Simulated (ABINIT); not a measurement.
Planning a run of ABINIT 10.8.3 on CaF2 (Fluorite). The input:

```
acell 3*1.0 Angstrom
rprim 
  0.000000000000 2.731000000000 2.731000000000
  2.731000000000 0.000000000000 2.731000000000
  2.731000000000 2.731000000000 -0.000000000000
ntypat 2
znucl 20 9
natom 3
typat 1 2 2
xred 
  0.000000000000 0.000000000000 0.000000000000
  0.250000000000 0.250000000000 0.250000000000
  0.750000000000 0.750000000000 0.750000000000
pp_dirpath "pseudos"
pseudos "Ca.upf, F.upf"
ecut 36
ngkpt 6 6 6
nshiftk 1
shiftk 0 0 0
kptopt 1
chksymbreak 0
irdden 1
istwfk *1
nband 98
prtvol 0
optdriver 6
gwr_task "HDIAGO"
paral_kgb 0
occopt 1
indata_prefix "in"
outdata_prefix "out"
tmpdata_prefix "tmp"
```

```sh
OMP_NUM_THREADS=1 mpirun -n 4 abinit run.abi > log
```

Estimate wall time and host memory on 4 MPI ranks of Arm Neoverse V2, shared host.

It took 61 s; on shared hardware allow 31 s to 2 min. Peak host memory was 2.0 GiB.

[Paths, hosts, dates, memory and timing lines, banners, echoed tables and standing remarks are left out of the program output.]

[Logs are printed without paths, hosts, clocks, repeated set-up lines and the standing remarks that a program may print on its own settings, such as how far it seeks lower states.]

[Runs of the session that timed out or met a known fault of the program may be left out.]

[Hosts, paths, dates, database ids (printed as entryN), source tags and the programs' standing remarks are cut or masked in the printed files.]

[G0W0 gaps are taken among the corrected bands and points alone; a level outside them can change the order at an edge.]

[Where the unnamed code stands beside ABINIT at settings called matched, ABINIT's density can come from a denser mesh and the files from another edition; pairs whose starting gaps differed by over 0.03 eV were left out, so agreement reads better than it is.]
